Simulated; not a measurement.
# Mn2N: which magnetic order is lowest

Does Mn2N prefer parallel or opposed moments?

Method: PBEsol with U = 5.2 eV on Mn d; plane-wave spin-polarised DFT, collinear, default PAW files, self-consistent single point.

In doubt: warnings of the run leave room for a lower electronic state (step 2), so energies may not be the lowest and differences between runs may mislead.

## Step 1: Set-up

It takes space group P-3m1 (No. 164, trigonal). Conventional cell: a = 2.824 Å, b = 2.824 Å, c = 4.402 Å, α = 90.00°, β = 90.00°, γ = 120.00°. Nearest to Mn lie 3 N at 1.98 Å. N has 6 Mn at 1.98 Å nearest. Farther neighbours and most contacts between anions are not listed.

As a file:

```cif
data_structure
_symmetry_space_group_name_H-M 'P-3m1'
_symmetry_Int_Tables_number 164
_cell_length_a 2.8243
_cell_length_b 2.8243
_cell_length_c 4.4017
_cell_angle_alpha 90.000
_cell_angle_beta 90.000
_cell_angle_gamma 120.000
_cell_volume 30.41
loop_
_atom_site_label
_atom_site_type_symbol
_atom_site_symmetry_multiplicity
_atom_site_Wyckoff_symbol
_atom_site_fract_x
_atom_site_fract_y
_atom_site_fract_z
_atom_site_occupancy
Mn1 Mn 2 d 0.33333 0.66667 0.24516 1
N1 N 1 b 0.00000 0.00000 0.50000 1
```

## Step 2: Run 1 (ferro ++)

The density is converged from the given moments; the state reached depends on that start.

All moments start parallel, the simplest order.

Input file input.yaml:

```yaml
crystal:
  lattice:
    - [2.8242717409, 0.0, 0.0]
    - [-1.4121358704, 2.4458910748, 0.0]
    - [0.0, 0.0, 4.401665]
  atoms:
    - { symbol: Mn, position: [0.33333333, 0.66666667, 0.245161], spin: 4.5 }
    - { symbol: Mn, position: [0.66666667, 0.33333333, 0.754839], spin: 4.5 }
    - { symbol: "N", position: [0.0, 0.0, 0.5] }
magnetization:
  spin_polarized: true
kpoints:
  mp_grid: { grid: [12, 12, 6] }
hamiltonian:
  xc: pbesol
  hubbard: { sites: [{ species: Mn, l: d, u_eff: 5.2 }] }
scf:
  occupations: { method: fermi_dirac, width: 0.05 }
checkpoint:
  write: ground.run
  compress: false
  write_wavefunctions: false
  write_every: 100000
```

Run with:

```
$ dft run input.yaml --threads 2 --pin off --max-ram 5120MiB --backend cpu --events-out ev --progress --plain --runs-dir out
```

Numbers of over 12 decimals in the logs are rounded to 6 here.

Output:

```text
Mn: projections on atomic orbitals take those of the free atom [Ne] 3s2 3p6 3d5 4s2, of charge +0.00 (hamiltonian.pseudopotentials.projection_atoms); the dataset's partial waves leave at most 9.0e-7 of an orbital's norm unspanned inside its sphere
N: projections on atomic orbitals take those of the free atom [He] 2s2 2p3, of charge +0.00 (hamiltonian.pseudopotentials.projection_atoms); the dataset's partial waves leave at most 9.3e-9 of an orbital's norm unspanned inside its sphere
Engine: dft, aarch64-unknown-linux-gnu
Pseudopotentials: kind: paw
Pseudopotential: Mn, paw, valence charge 15, recommended cutoff 420 eV (normal), Mn.paw
Pseudopotential: N, paw, valence charge 5, recommended cutoff 420 eV (normal), N.paw
Functional definition: PBEsol
  exchange = pbesol_x
  correlation = pbesol_c
Crystal: 3 atoms, lattice volume = 30.406 Å³
Basis set: ecut = 420 eV, 591 PW (Γ)
Bands: 27, of which v1, the nominal top of the filled ones, is band 18 counted from 1 (17 counted from 0)
Symmetry: 12 space group operations
Space group: P-3m1 (ITA 164), of the structure as read, at distance tolerance 3.1e-5 Å
Magnetic group: BNS 164.85 (UNI 1315), of the structure as read, at distance tolerance 3.1e-5 Å
k-points: 100 of 864
Non-local potential: Mn, projectors of the file, l = 0: 3, l = 1: 2, l = 2: 3, l = 3: 1
Non-local potential: N, projectors of the file, l = 0: 2, l = 1: 2, l = 2: 1
PAW form: soft (Blöchl's): semilocal exchange-correlation on the pseudo side does not see the compensation charge
PAW frozen core: Mn, regenerated for the run's functional, and the local potential with it (the file was generated under x = pbe(κ = 0.804, μ = 0.219515), c = pbe(β = 0.066725))
PAW frozen core: N, regenerated for the run's functional, and the local potential with it (the file was generated under x = pbe(κ = 0.804, μ = 0.219515), c = pbe(β = 0.066725))
PAW one-centre angular grid: Mn, 590 points (default); XC on 64 Gauss nodes
PAW one-centre angular grid: N, 110 points (default); XC on 64 Gauss nodes
Initial density: superposition of atomic densities (chi_scale 0.1, normalization cell, long waves kept (reshape's long-wave potential 0.08 eV rms))
Starting moments: Σ|m| = 9 μB on 2 of 3 sites
Initial wavefunctions: pseudopotential atomic-orbital guess
Functional: x = pbesol(κ = 0.804, μ = 0.123457), c = pbesol(β = 0.046)
iter 1 solved again at ethr=1.90e-3 eV; its pass at ethr=3.10e-3 eV (dr2=6.65e-1 eV) is discarded
SCF iter   1: F=—  HF=-8109.043569 eV  |F-HF|=—  |Δ(HF+E_count)|=         —  Δρ=4.20e-2 (↑2.61e-2 ↓4.20e-2)  dr2=6.66e-1  dr2_m=1.70e-1  M=8.436 μB ∫|m|=8.559 μB  β_m=1.00  ethr=1.90e-3  ⟨swp⟩=1.0  Hψ=25858  notcnv=0
preconditioner: auto → none  [metal: Δε(μ)=0.004 eV  Ē_g=12.622 eV  σ=0.050 eV  W_gap=0.02  n_scr=8 (ndim 8)  ℏωp=29.4 eV  f_vac=0.000  D(μ)=1.72/eV (n_scr^D=22)  sad-step TF]
SCF iter   2: F=—  HF=-8109.739335 eV  |F-HF|=—  |Δ(HF+E_count)|=   6.96e-1  Δρ=1.82e-2 (↑1.56e-2 ↓1.82e-2)  dr2=4.36e-1  dr2_m=9.79e-3  M=8.183 μB ∫|m|=8.443 μB  β_m=0.30  ethr=1.90e-3  ⟨swp⟩=2.6  Hψ=9439  notcnv=0
SCF iter   3: F=—  HF=-8109.777806 eV  |F-HF|=—  |Δ(HF+E_count)|=   3.85e-2  Δρ=1.16e-2 (↑1.16e-2 ↓1.08e-2)  dr2=1.52e-1  dr2_m=4.06e-3  M=8.346 μB ∫|m|=8.497 μB  β_m=1.00  ethr=1.25e-3  ⟨swp⟩=3.0  Hψ=9751  notcnv=0  defer=35
SCF iter   4: F=—  HF=-8109.826247 eV  |F-HF|=—  |Δ(HF+E_count)|=   4.84e-2  Δρ=6.16e-3 (↑5.89e-3 ↓6.16e-3)  dr2=1.02e-2  dr2_m=5.84e-3  M=8.203 μB ∫|m|=8.414 μB  β_m=0.30  ethr=4.35e-4  ⟨swp⟩=2.0  Hψ=8415  notcnv=0  defer=347
SCF iter   5: F=—  HF=-8109.859496 eV  |F-HF|=—  |Δ(HF+E_count)|=   3.32e-2  Δρ=6.08e-3 (↑6.08e-3 ↓5.29e-3)  dr2=3.28e-3  dr2_m=7.47e-3  M=8.153 μB ∫|m|=8.376 μB  β_m=0.30  ethr=2.91e-5  ⟨swp⟩=2.7  Hψ=8258  notcnv=0  defer=347
SCF iter   6: F=—  HF=-8109.879552 eV  |F-HF|=—  |Δ(HF+E_count)|=   2.01e-2  Δρ=4.45e-3 (↑4.45e-3 ↓4.33e-3)  dr2=5.84e-4  dr2_m=5.24e-3  M=8.138 μB ∫|m|=8.361 μB  β_m=0.30  ethr=9.38e-6  ⟨swp⟩=2.0  Hψ=9105  notcnv=0  defer=347
SCF iter   7: F=—  HF=-8109.891305 eV  |F-HF|=—  |Δ(HF+E_count)|=   1.18e-2  Δρ=4.72e-3 (↑4.72e-3 ↓4.58e-3)  dr2=1.16e-3  dr2_m=5.86e-3  M=8.093 μB ∫|m|=8.330 μB  β_m=0.30  ethr=1.67e-6  ⟨swp⟩=2.2  Hψ=7915  notcnv=0  defer=347
SCF iter   8: F=—  HF=-8109.899110 eV  |F-HF|=—  |Δ(HF+E_count)|=   7.81e-3  Δρ=4.33e-3 (↑4.33e-3 ↓4.26e-3)  dr2=1.51e-3  dr2_m=4.91e-3  M=8.067 μB ∫|m|=8.311 μB  β_m=0.30  ethr=1.67e-6  ⟨swp⟩=2.6  Hψ=8461  notcnv=0  defer=347
SCF iter   9: F=—  HF=-8109.904262 eV  |F-HF|=—  |Δ(HF+E_count)|=   5.15e-3  Δρ=3.15e-3 (↑3.02e-3 ↓3.15e-3)  dr2=2.47e-3  dr2_m=2.30e-3  M=8.077 μB ∫|m|=8.310 μB  β_m=0.30  ethr=1.67e-6  ⟨swp⟩=2.5  Hψ=9490  notcnv=0  defer=347
[...]
SCF iter  12: F=—  HF=-8109.910353 eV  |F-HF|=—  |Δ(HF+E_count)|=   1.39e-3  Δρ=2.26e-3 (↑2.23e-3 ↓2.26e-3)  dr2=1.14e-6  dr2_m=1.41e-3  M=8.017 μB ∫|m|=8.268 μB  β_m=0.30  ethr=1.15e-6  ⟨swp⟩=2.0  Hψ=6690  notcnv=0  defer=347
SCF iter  13: F=—  HF=-8109.911308 eV  |F-HF|=—  |Δ(HF+E_count)|=   9.55e-4  Δρ=2.02e-3 (↑1.99e-3 ↓2.02e-3)  dr2=2.91e-5  dr2_m=1.12e-3  M=8.006 μB ∫|m|=8.259 μB  β_m=0.30  ethr=3.27e-9  ⟨swp⟩=2.7  Hψ=9231  notcnv=0  defer=347
Mixer restart at iter 13: flushing history
spin-set hold released at iteration 13 (site moments contracting): the magnetisation degrees of freedom join the quasi-Newton model from the next iteration; the mixer history was flushed
SCF iter  14: F=—  HF=-8109.911991 eV  |F-HF|=—  |Δ(HF+E_count)|=   6.83e-4  Δρ=1.75e-3 (↑1.75e-3 ↓1.75e-3)  dr2=3.35e-5  dr2_m=8.50e-4  M=7.997 μB ∫|m|=8.252 μB  β_m=0.40  ethr=3.27e-9  ⟨swp⟩=2.9  Hψ=9398  notcnv=0  defer=347
SCF iter  15: F=—  HF=-8109.913438 eV  |F-HF|=—  |Δ(HF+E_count)|=   1.45e-3  Δρ=7.56e-4 (↑6.19e-4 ↓7.56e-4)  dr2=1.79e-5  dr2_m=1.28e-4  M=7.970 μB ∫|m|=8.230 μB  β_m=0.63  ethr=3.27e-9  ⟨swp⟩=3.5  Hψ=11419  notcnv=0  defer=347
SCF iter  16: F=—  HF=-8109.913769 eV  |F-HF|=—  |Δ(HF+E_count)|=   3.31e-4  Δρ=5.10e-4 (↑5.10e-4 ↓4.13e-4)  dr2=2.16e-4  dr2_m=3.11e-5  M=7.946 μB ∫|m|=8.214 μB  β_m=0.49  ethr=3.27e-9  ⟨swp⟩=2.9  Hψ=10543  notcnv=0  defer=347
SCF iter  17: F=—  HF=-8109.913747 eV  |F-HF|=—  |Δ(HF+E_count)|=   2.14e-5  Δρ=1.09e-4 (↑1.09e-4 ↓7.89e-5)  dr2=7.76e-6  dr2_m=6.65e-7  M=7.948 μB ∫|m|=8.214 μB  β_m=0.44  ethr=3.27e-9  ⟨swp⟩=3.0  Hψ=10272  notcnv=0  defer=347
SCF iter  18: F=—  HF=-8109.913749 eV  |F-HF|=—  |Δ(HF+E_count)|=   1.38e-6  Δρ=4.53e-5 (↑4.53e-5 ↓2.96e-5)  dr2=6.02e-7  dr2_m=2.05e-7  M=7.946 μB ∫|m|=8.212 μB  β_m=0.42  ethr=3.27e-9  ⟨swp⟩=2.0  Hψ=8676  notcnv=0  defer=347
SCF iter  19: F=—  HF=-8109.913749 eV  |F-HF|=—  |Δ(HF+E_count)|=   3.12e-7  Δρ=1.78e-5 (↑1.78e-5 ↓1.67e-5)  dr2=3.31e-8  dr2_m=6.53e-8  M=7.946 μB ∫|m|=8.212 μB  β_m=0.71  ethr=2.86e-10  ⟨swp⟩=1.3  Hψ=13949  notcnv=0
SCF iter  20: F=-8109.913749 eV  HF=-8109.913749 eV  |F-HF|=6.77e-9  |Δ(HF+E_count)|=   3.63e-7  Δρ=3.90e-6 (↑1.92e-6 ↓3.90e-6)  dr2=2.58e-9  dr2_m=2.02e-9  M=7.946 μB ∫|m|=8.212 μB  ethr=9.45e-11  ⟨swp⟩=3.0  Hψ=11534  notcnv=0
SCF 1 converged in 20 iterations: F = -8109.913749 eV  dr2 = 2.58e-9
  greatest PAW one-centre occupation: 1.003 electrons in one spin orbital (limit 2), on the Mn atom at site 1 (counted from 0), in its partial waves of l = 1
WARN: an SCF from antiferromagnetic starting moments (-4.50, 4.50, 0.00 Bohr magnetons, atom by atom) was not made, by what the run has read of turns of its moments that order reads lower: the deck asks for what bars it, or types moments that do (magnetization.spin_polarized, in the input reference, names some of the keys), or the run goes by scf.lower_state_search: light, the default, which as a rule tries one only behind a close that has lost an order of both signs, or on which an open d or half-filled 4f shell of a PAW file has lost a moment that was set nearer to Hund's than to what is left; [rest of the remark cut]
SCF converged after 20 iterations
Magnetization: 7.9458 μB (21.4729 up, 13.5271 down)
Absolute magnetization: 8.2123 μB (∫|ρ↑−ρ↓|, with the PAW one-centre terms)
Spin contamination: 0.2928 ħ² per cell (⟨S²⟩ above its minimum at these occupations)
Per-site moments (μB) at R_I (Å): [(3.490702, 0.816404), (3.490702, 0.816404), (-0.115147, 0.816404)]
Free energy (F): -8109.913749 eV
Harris-Foulkes:  -8109.913749 eV  (|F-HF|=6.77e-9)
Internal energy: -8109.898809 eV  (E = F + TS)
E sigma→0 (E₀):  -8109.906279 eV
Entropy (-TS):   -0.014941 eV (-4.980 meV/atom)
Fermi energy:    17.609108 eV
--- Per-component energies (eV) ---
  E_band       = -394.242385
  E_kinetic    = 741.164647
  E_local      = -3742.413310  (includes V_loc(G=0)·N_el)
  E_nonlocal   = 548.105432
  E_hartree    = 1534.068374
  E_xc         = -285.828516
  E_vxc        = -366.975157  (∫ρ·V_xc dr)
  E_hubbard    = 4.056896  (on-site DFT+U / exact-exchange correction)
  E_vhub       = -20.339406  (the Hubbard potential's part of the band-sum identity)
  E_paw        = -2669.840529  (= ΣΔE_a)
  E_vpaw       = -621.919622  (= ΣTr[D̂ρ^β])
  E_aug_tail   = 0.000076  (compensation charges beyond the density's cutoff)
  E_ewald      = -4239.579278
  E_core_change = 0.367399  (= ΣΔE_core)
  E_smearing   = -0.014941  (= −TS)
  E_closure    = 0.000000  (closes the sum)
  Σ components = -8109.913749   (vs F -8109.913749, Δ=0.00e0)
Occupation matrices written to <dir>
```

It took 17 s on 2 threads of Arm Neoverse N1, shared host; peak memory 0.43 GiB; 33 s of CPU time.

Site moment by atom:

```
atom  site moment (μB)
 Mn1              3.49
 Mn2              3.49
  N3             -0.12
```

The run ends ferromagnetic, with moments up to 3.49 μB.

## Step 3: Start 2: antiferro +−

Opposed moments come next; the k mesh has the same density, so that energies compare.

The shells start from the occupation matrices of the lowest run so far, in the hope that the orders share one orbital state.

Input file input.yaml:

```yaml
crystal:
  lattice:
    - [2.8242717409, 0.0, 0.0]
    - [-1.4121358704, 2.4458910748, 0.0]
    - [0.0, 0.0, 4.401665]
  atoms:
    - { symbol: Mn, position: [0.33333333, 0.66666667, 0.245161], spin: 4.5 }
    - { symbol: Mn, position: [0.66666667, 0.33333333, 0.754839], spin: -4.5 }
    - { symbol: "N", position: [0.0, 0.0, 0.5] }
magnetization:
  spin_polarized: true
kpoints:
  mp_grid: { grid: [12, 12, 6] }
hamiltonian:
  xc: pbesol
  hubbard:
    occupation_matrices:
      a0_more:
        matrix:
          - [0.9876, 0.0, 0.0, 0.0, 0.0]
          - [0.0, 0.9345, 0.0, 0.0, 0.0404]
          - [0.0, 0.0, 0.9345, 0.0404, 0.0]
          - [0.0, 0.0, 0.0404, 0.9612, 0.0]
          - [0.0, 0.0404, 0.0, 0.0, 0.9612]
      a0_less:
        matrix:
          - [0.1045, 0.0, 0.0, 0.0, 0.0]
          - [0.0, 0.1578, 0.0, 0.0, -0.0658]
          - [0.0, 0.0, 0.1578, -0.0658, 0.0]
          - [0.0, 0.0, -0.0658, 0.1364, 0.0]
          - [0.0, -0.0658, 0.0, 0.0, 0.1364]
      a1_more:
        matrix:
          - [0.9876, 0.0, 0.0, 0.0, 0.0]
          - [0.0, 0.9345, 0.0, 0.0, 0.0404]
          - [0.0, 0.0, 0.9345, 0.0404, 0.0]
          - [0.0, 0.0, 0.0404, 0.9612, 0.0]
          - [0.0, 0.0404, 0.0, 0.0, 0.9612]
      a1_less:
        matrix:
          - [0.1045, 0.0, 0.0, 0.0, 0.0]
          - [0.0, 0.1578, 0.0, 0.0, -0.0658]
          - [0.0, 0.0, 0.1578, -0.0658, 0.0]
          - [0.0, 0.0, -0.0658, 0.1364, 0.0]
          - [0.0, -0.0658, 0.0, 0.0, 0.1364]
    sites:
      - { site: 0, l: d, u_eff: 5.2, starting_ns: [{ spin: up, occupation_matrix: a0_more }, { spin: down, occupation_matrix: a0_less }] }
      - { site: 1, l: d, u_eff: 5.2, starting_ns: [{ spin: up, occupation_matrix: a1_less }, { spin: down, occupation_matrix: a1_more }] }
scf:
  occupations: { method: fermi_dirac, width: 0.05 }
  lower_state_search: "off"
checkpoint:
  write: ground.run
  compress: false
  write_wavefunctions: false
  write_every: 100000
```

Output:

```text
[...]
Crystal: 3 atoms, lattice volume = 30.406 Å³
Basis set: ecut = 420 eV, 591 PW (Γ)
Bands: 27, of which v1, the nominal top of the filled ones, is band 18 counted from 1 (17 counted from 0)
Symmetry: 6 space group operations
[...]
k-points: 100 of 864 (time reversal used)
[...]
Starting moments: Σ|m| = 9 μB on 2 of 3 sites
Starting magnetic order: antiferromagnet; an inversion exchanges its spin sublattices: spin-degenerate at every k-point
[...]
SCF iter  15: F=-8110.444896 eV  HF=-8110.444896 eV  |F-HF|=1.21e-9  |Δ(HF+E_count)|=   6.08e-8  Δρ=3.10e-6 (↑2.52e-6 ↓3.10e-6)  dr2=2.11e-9  dr2_m=1.56e-9  M=-0.000 μB ∫|m|=8.313 μB  ethr=2.86e-10  ⟨swp⟩=1.1  Hψ=12845  notcnv=0
SCF 1 converged in 15 iterations: F = -8110.444896 eV  dr2 = 2.11e-9
[...]
SCF converged after 15 iterations
Magnetization: -0.0000 μB (17.5000 up, 17.5000 down)
Absolute magnetization: 8.3109 μB (∫|ρ↑−ρ↓|, with the PAW one-centre terms)
[...]
Per-site moments (μB) at R_I (Å): [(3.483373, 0.816404), (-3.483372, 0.816404), (1.5123005889219741e-6, 0.816404)]
Free energy (F): -8110.444896 eV
[...]
Internal energy: -8110.422640 eV  (E = F + TS)
E sigma→0 (E₀):  -8110.433768 eV
Entropy (-TS):   -0.022255 eV (-7.418 meV/atom)
Fermi energy:    17.630962 eV
[...]
--- Specified on-site occupations, and those of the state reported ---
  electrons in the specified blocks: 10.9438 specified, 10.9437 found
  site 1 (l=d) ↑: largest change of an orbital's occupation 0.0273; electrons 0.6929 specified, 0.6797 found; spectral distance 0.0450
  site 0 (l=d) ↓: largest change of an orbital's occupation 0.0273; electrons 0.6929 specified, 0.6797 found; spectral distance 0.0450
[...]
Occupation matrices written to <dir>
```

It took 24 s on 2 threads; peak memory 0.45 GiB.

Site moment by atom:

```
atom  site moment (μB)
 Mn1              3.48
 Mn2             -3.48
  N3              0.00
```

The run ends antiferromagnetic, with moments up to 3.48 μB, 177 meV an atom below the first run in free energy.

## Step 4: Order 3, typed as antiferro q=(0,1/2,1/2) +−−+

Wavevectors q are in fractions of the reciprocal vectors of the first cell as typed.

To compare like with like, the orbital state of the lowest run so far is carried over.

This order needs a doubled cell of 6 atoms.

Input file input.yaml:

```yaml
crystal:
  lattice:
    - [2.8242717409, 0.0, 0.0]
    - [-2.8242717408, 4.8917821496, 0.0]
    - [-1.4121358704, 2.4458910748, 4.401665]
  atoms:
    - { symbol: Mn, position: [0.33333333, 0.210752835, 0.245161], spin: 4.5 }
    - { symbol: Mn, position: [0.33333333, 0.710752835, 0.245161], spin: -4.5 }
    - { symbol: Mn, position: [0.66666667, 0.789247165, 0.754839], spin: -4.5 }
    - { symbol: Mn, position: [0.66666667, 0.289247165, 0.754839], spin: 4.5 }
    - { symbol: "N", position: [0.0, 0.75, 0.5] }
    - { symbol: "N", position: [0.0, 0.25, 0.5] }
magnetization:
  spin_polarized: true
kpoints:
  mp_grid: { grid: [12, 6, 12] }
hamiltonian:
  xc: pbesol
  hubbard:
    occupation_matrices:
      a0_more:
        matrix:
          - [0.9689, 0.0, 0.0, 0.0, 0.0]
          - [0.0, 0.9451, 0.0, 0.0, 0.0244]
          - [0.0, 0.0, 0.9451, 0.0244, 0.0]
          - [0.0, 0.0, 0.0244, 0.9665, 0.0]
          - [0.0, 0.0244, 0.0, 0.0, 0.9665]
      a0_less:
        matrix:
          - [0.0772, 0.0, 0.0, 0.0, 0.0]
          - [0.0, 0.1659, 0.0, 0.0, -0.0828]
          - [0.0, 0.0, 0.1659, -0.0828, 0.0]
          - [0.0, 0.0, -0.0828, 0.1354, 0.0]
          - [0.0, -0.0828, 0.0, 0.0, 0.1354]
      a1_more:
        matrix:
          - [0.9689, 0.0, 0.0, 0.0, 0.0]
          - [0.0, 0.9451, 0.0, 0.0, 0.0244]
          - [0.0, 0.0, 0.9451, 0.0244, 0.0]
          - [0.0, 0.0, 0.0244, 0.9665, 0.0]
          - [0.0, 0.0244, 0.0, 0.0, 0.9665]
      a1_less:
        matrix:
          - [0.0772, 0.0, 0.0, 0.0, 0.0]
          - [0.0, 0.1659, 0.0, 0.0, -0.0828]
          - [0.0, 0.0, 0.1659, -0.0828, 0.0]
          - [0.0, 0.0, -0.0828, 0.1354, 0.0]
          - [0.0, -0.0828, 0.0, 0.0, 0.1354]
    sites:
      - { site: 0, l: d, u_eff: 5.2, starting_ns: [{ spin: up, occupation_matrix: a0_more }, { spin: down, occupation_matrix: a0_less }] }
      - { site: 1, l: d, u_eff: 5.2, starting_ns: [{ spin: up, occupation_matrix: a0_less }, { spin: down, occupation_matrix: a0_more }] }
      - { site: 2, l: d, u_eff: 5.2, starting_ns: [{ spin: up, occupation_matrix: a1_less }, { spin: down, occupation_matrix: a1_more }] }
      - { site: 3, l: d, u_eff: 5.2, starting_ns: [{ spin: up, occupation_matrix: a1_more }, { spin: down, occupation_matrix: a1_less }] }
scf:
  occupations: { method: fermi_dirac, width: 0.05 }
  lower_state_search: "off"
checkpoint:
  write: ground.run
  compress: false
  write_wavefunctions: false
  write_every: 100000
```

Output:

```text
[...]
Crystal: 6 atoms, lattice volume = 60.812 Å³
Basis set: ecut = 420 eV, 1187 PW (Γ)
Bands: 53, of which v1, the nominal top of the filled ones, is band 35 counted from 1 (34 counted from 0)
Symmetry: 4 space group operations
[...]
k-points: 242 of 864
[...]
Starting moments: Σ|m| = 18 μB on 4 of 6 sites
[...]
Free energy (F): -16221.492991 eV
[...]
Internal energy: -16221.475370 eV  (E = F + TS)
E sigma→0 (E₀):  -16221.484181 eV
Entropy (-TS):   -0.017621 eV (-2.937 meV/atom)
Fermi energy:    17.880071 eV
[...]
--- Specified on-site occupations, and those of the state reported ---
  electrons in the specified blocks: 21.8876 specified, 21.8084 found
[...]
Occupation matrices written to <dir>
[key lines of the parts left out:]
SCF converged after 14 iterations
Magnetization: 0.0000 μB (35.0000 up, 35.0000 down)
```

Wall time 61 s (2 threads); peak memory 1.3 GiB.

Site moment by atom:

```
atom  site moment (μB)
 Mn1              3.51
 Mn2             -3.51
 Mn3             -3.51
 Mn4              3.51
  N5              0.03
  N6             -0.03
```

The run ends antiferromagnetic, with moments up to 3.51 μB, 278 meV an atom below the first run in free energy.

(Part 1 of 2 ends here.)

[Logs and program files are shortened in this print: banners, set-up blocks, solver, clock and traceback lines can be left out without a mark of their own.]

[Logs are printed without paths, hosts, clocks, repeated set-up lines and the standing remarks that a program may print on its own settings, such as how far it seeks lower states.]

[Hosts, paths, dates, database ids (printed as entryN), source tags and the programs' standing remarks are cut or masked in the printed files.]

[Where a cell is said to come from a database of computed structures, the database is the Materials Project.]
